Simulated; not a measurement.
# TiAu: unfolded bands, part 2 of 2

Aim: the bands of TiAu unfolded onto the small cell's zone, to see what the superstructure does to them. Spin–orbit coupling is left out of the bands unless a step names it.

DFT, LDA, plane-wave PAW, default files, scalar-relativistic (the session's first sound run).

So far. Step 2 (Unfolding onto the small cell): At this lattice the functional leaves a pressure of -8.2 GPa, which narrows the bands against the functional's own equilibrium. At the Fermi level the DOS is 2.17 states/eV a cell, and on the broadened curves Ti 3d holds 67 % of the total there.

## 3. With r²SCAN

This step: DFT, r2SCAN, plane-wave PAW, default files, scalar-relativistic.

The run is repeated with r²SCAN on the same cell, to see how much the levels hang on the functional.

The input, input.yaml:

```yaml
crystal:
  lattice:
    - [3.32226218, 0.0, 0.0]
    - [0.0, 3.32226218, 0.0]
    - [0.0, 0.0, 6.10292196]
  atoms:
    - { symbol: Au, position: [0.5, 0.0, 0.63965515] }
    - { symbol: Au, position: [0.0, 0.5, 0.36034485] }
    - { symbol: Ti, position: [0.5, 0.0, 0.13550115] }
    - { symbol: Ti, position: [0.0, 0.5, 0.86449885] }
kpoints:
  mp_grid: { grid: [10, 10, 6] }
scf:
  occupations: { method: fermi_dirac, width: 0.05 }
  n_extra_bands: 10
hamiltonian:
  xc: r2scan
  pseudopotentials: { kind: paw }
output:
  forces: true
  stress: true
  eigenstates:
    kpoints:
      - [0.0, 0.0, 0.0]
      - [0.0, 0.08566083, 0.0]
      - [0.0, 0.17132167, 0.0]
      - [0.0, 0.2569825, 0.0]
      - [0.0, 0.34264333, 0.0]
      - [0.0, 0.42830417, 0.0]
      # [... 44 more points ...]
      - [-0.48603533, -0.48603533, 0.31471333]
      - [-0.48603517, -0.48603517, 0.15735667]
    e_range: [-9.0, 4.0]
    unfold: { supercell_matrix: [[0, 1, 1], [1, 0, 1], [2, 2, 0]] }
```

Command:

```
> dft run input.yaml --threads 4 --pin off --max-ram 10240MiB --backend cpu --events-out ev --progress --plain --runs-dir out
```

Run time: 8.9 s. Hardware: 4 threads of Intel Xeon Platinum 8259CL at 2.50GHz (Skylake/Cascade Lake), shared host; peak memory 0.88 GiB.

This step gave:

* free energy: -31337.6793 eV
* energy at zero smearing: -31337.6705 eV
* smearing term TS: 0.01771 eV
* Fermi energy: 17.51 eV
* pressure: -0.1064 GPa

A(k,E), total over k along the path and E. Zero: Fermi level.

Values in eV⁻¹, 12 rows by 16 columns, each cell a mean:
```
0.47 0.70 1.02 1.76 0.95 0.77 0.67 0.49 0.45 0.69 0.74 0.60 0.57 1.47 0.70 0.99
0.94 0.43 0.53 0.22 0.40 0.66 0.64 0.77 0.89 0.84 0.49 0.58 0.64 0.35 0.45 0.51
0.83 0.81 0.64 0.09 0.52 0.22 0.26 0.78 0.84 0.29 0.03 0.05 0.39 0.17 0.03 0.05
0.08 0.31 0.32 0.16 0.32 0.84 0.89 0.21 0.10 0.45 0.32 0.48 0.56 0.19 0.27 0.71
0.14 0.23 0.23 0.13 0.15 0.31 0.26 0.22 0.16 0.19 0.36 0.39 0.23 0.16 0.47 0.61
0.22 0.22 0.18 0.06 0.14 0.39 0.21 0.15 0.21 0.07 0.46 0.32 0.03 0.05 0.54 0.43
0.12 0.31 0.20 0.14 0.24 0.29 0.55 0.21 0.11 0.46 0.49 0.37 0.34 0.16 0.48 0.48
0.53 0.96 0.73 0.92 0.68 0.77 0.82 0.67 0.43 0.70 0.77 0.80 0.61 0.90 0.83 0.63
1.54 0.90 0.70 0.24 0.50 0.36 0.29 1.18 1.64 0.84 0.61 0.63 0.75 0.28 0.42 0.21
0.14 0.49 0.75 0.59 1.08 0.73 0.60 0.31 0.16 0.79 0.69 0.71 0.93 0.71 0.66 0.70
0.05 0.43 0.24 0.64 0.09 0.36 0.64 0.16 0.05 0.33 0.15 0.13 0.06 0.50 0.18 0.42
0.28 0.14 0.02 0.02 0.02 0.02 0.02 0.43 0.26 0.13 0.01 0.01 0.01 0.02 0.01 0.02
```
Columns: k along the path (Å⁻¹) from 0 to 9.03 (not evenly spaced); rows upwards: E (eV) from -8.7 to 2.90.

Peaks of A(k,E) at the labelled points: for each region the eleven nearest the zero at most, each over 6 % of that point's highest, and the highest may be left out; weight and spread sum the levels within three half widths or 0.3 eV, so near peaks share levels. Peaks of the spectral function:

```csv
point,weight on,E (eV),A (1/eV),weight near the peak,rms spread of levels (eV)
Γ,total,-5.28,5.589,2.077,0.064
Γ,total,-4.2,0.364,0.102,0.126
Γ,total,-2.26,1.591,0.402,0
Γ,total,0.58,3.784,0.942,0
Γ,total,1.5,3.716,1.023,0.027
Γ,total,2.3,0.485,0.103,0.009
Γ,total,2.84,1.416,0.352,0.009
H,total,-6.84,4.948,1.269,0.011
H,total,-5.3,0.514,0.161,0.069
H,total,-4.4,1.43,0.811,0.1
H,total,-4.2,2.362,1.118,0.172
H,total,-3.94,1.437,0.838,0.127
H,total,-0.94,1.115,0.28,0
H,total,2.3,5.484,1.406,0.014
H,total,2.86,2.782,0.679,0.005
N,total,-6.92,2.973,0.746,0
N,total,-6.24,1.889,0.467,0
N,total,-4.92,0.898,0.21,0.003
N,total,-4.42,1.93,0.476,0.002
N,total,-3.66,2.024,0.507,0.003
N,total,-2.26,1.633,0.405,0.006
N,total,-1.2,2.386,0.593,0.002
N,total,-0.32,3.557,0.893,0.003
N,total,1.78,2.927,0.716,0.002
N,total,2.12,1.911,0.431,0
N,total,2.62,2.014,0.492,0.001
P,total,-6.92,1.061,0.257,0.001
P,total,-6.24,2.134,0.533,0.001
P,total,-4.9,3.154,0.782,0.005
P,total,-4.42,2.202,0.53,0.003
P,total,-3.68,1.986,0.491,0.007
P,total,-2.26,2.317,0.596,0.014
P,total,-1.2,1.639,0.411,0.002
P,total,-0.34,0.474,0.113,0.005
P,total,1.82,1.303,0.846,0.129
P,total,2.1,2.393,0.846,0.129
P,total,2.64,2.05,0.506,0.003
```

Levels are drawn here with a half width of 0.08 eV, so heights of A(k,E) don't compare between steps with other widths.

## 4. Another try

In this try the input is made faulty on purpose, to show what that does.

This step: DFT, LDA, plane-wave PAW, default files, scalar-relativistic; changed: scf.conv_thr = 60, scf.max_iter = 80.

input.yaml, the sections that differ from step 3:

```yaml
scf:
  occupations: { method: fermi_dirac, width: 0.05 }
  n_extra_bands: 10
  conv_thr: 60
  max_iter: 80
hamiltonian:
  xc: lda
  pseudopotentials: { kind: paw }
output:
  forces: true
  stress: true
  eigenstates:
    kpoints:
      - [0.0, 0.0, 0.0]
      - [0.0, 0.2569825, 0.0]
      - [0.0, -0.486035, 0.0]
      - [0.0, -0.2290525, 0.0]
      - [0.0, 0.02793, 0.0]
      - [0.12849125, -0.10056125, 0.0]
      # [... 12 more points ...]
      - [0.128491, -0.1005615, 0.236035]
      - [-0.4860355, -0.4860355, 0.47207]
    e_range: [-9.0, 4.0]
    unfold: { supercell_matrix: [[0, 1, 1], [1, 0, 1], [2, 2, 0]] }
# crystal, kpoints: as in step 3
```

Run time: 0.02 s. Hardware: 4 threads; peak memory 0.05 GiB.

The run ended with an error.

The program's message: “Error: YAML parse error: error: line 16 column 3: unknown field `conv_thr`, expected one of max_iter, algorithm, n_extra_bands, self_checks, convergence, lower_state_search, omitted_lower_state_checks …”

The change that led to it: scf.conv_thr = 60.

## 5. Results

```json
{
  "least gap of the main run, on its meshes and path": "under 0.05 eV or none",
  "weight of the stored levels near the edges (6 eV each way at most) held by levels of under half a state": "84 %, in 18.2 levels a point",
  "strongest listed peak within 13 eV of the zero, at 1486.7 eV": "4.0 eV binding, mostly Au 5d",
  "strongest listed peak within 13 eV of the zero, at 21.2 eV": "4.0 eV binding, mostly Au 5d",
  "Au 5d centre of the filled part": "-4.78 eV (9.5 states an atom)"
}
```

What this shows: In TiAu, 1 % of the unfolded weight of the stored levels near the edges (6 eV each way at most) lies in levels of weight 0.8 or more, which follow one band of the small cell, and 84 % in levels under 0.5; close or degenerate levels can share a band's weight without a visible splitting, and the cell has no clear gap on its mesh. At 21.2 eV the valence spectrum has its highest listed peaks within 9.85 eV at 0.8 eV (Ti 3d), 4.0 eV (Au 5d) and 5.1 eV (Au 5d). At 1486.7 eV the valence spectrum has its highest listed peaks within 9.85 eV at 4.0 eV (Au 5d) and 5.1 eV (Au 5d). The shell named is the one with most of the intensity, cross sections included, not always the one with most states there. The structure comes from a computed Materials Project entry, not from a measurement. Semilocal functionals put filled localised shells such as Au 5d too near the top of the filled states. Spin–orbit coupling is left out, which matters for the heavy atoms here. The small cell is a construct: the lattice that results if the sites told apart by the superstructure are taken as alike. No such crystal need exist. Point labels of the unfolded spectra are those of the small cell's ideal zone; band tables of other cells use their own zones, and a strained cell shifts the points a little. In an ordered cell, fractional weights come from the new period, which folds the small cell's bands onto each other and mixes them.

[Logs are printed without paths, hosts, clocks, repeated set-up lines and the standing remarks that a program may print on its own settings, such as how far it seeks lower states.]

[Hosts, paths, dates, database ids (printed as entryN), source tags and the programs' standing remarks are cut or masked in the printed files.]

[Maps of the electrostatic potential energy from the program leave out the sawtooth potential of an applied field or a dipole correction, so their vacuum need not be flat; work functions include it.]
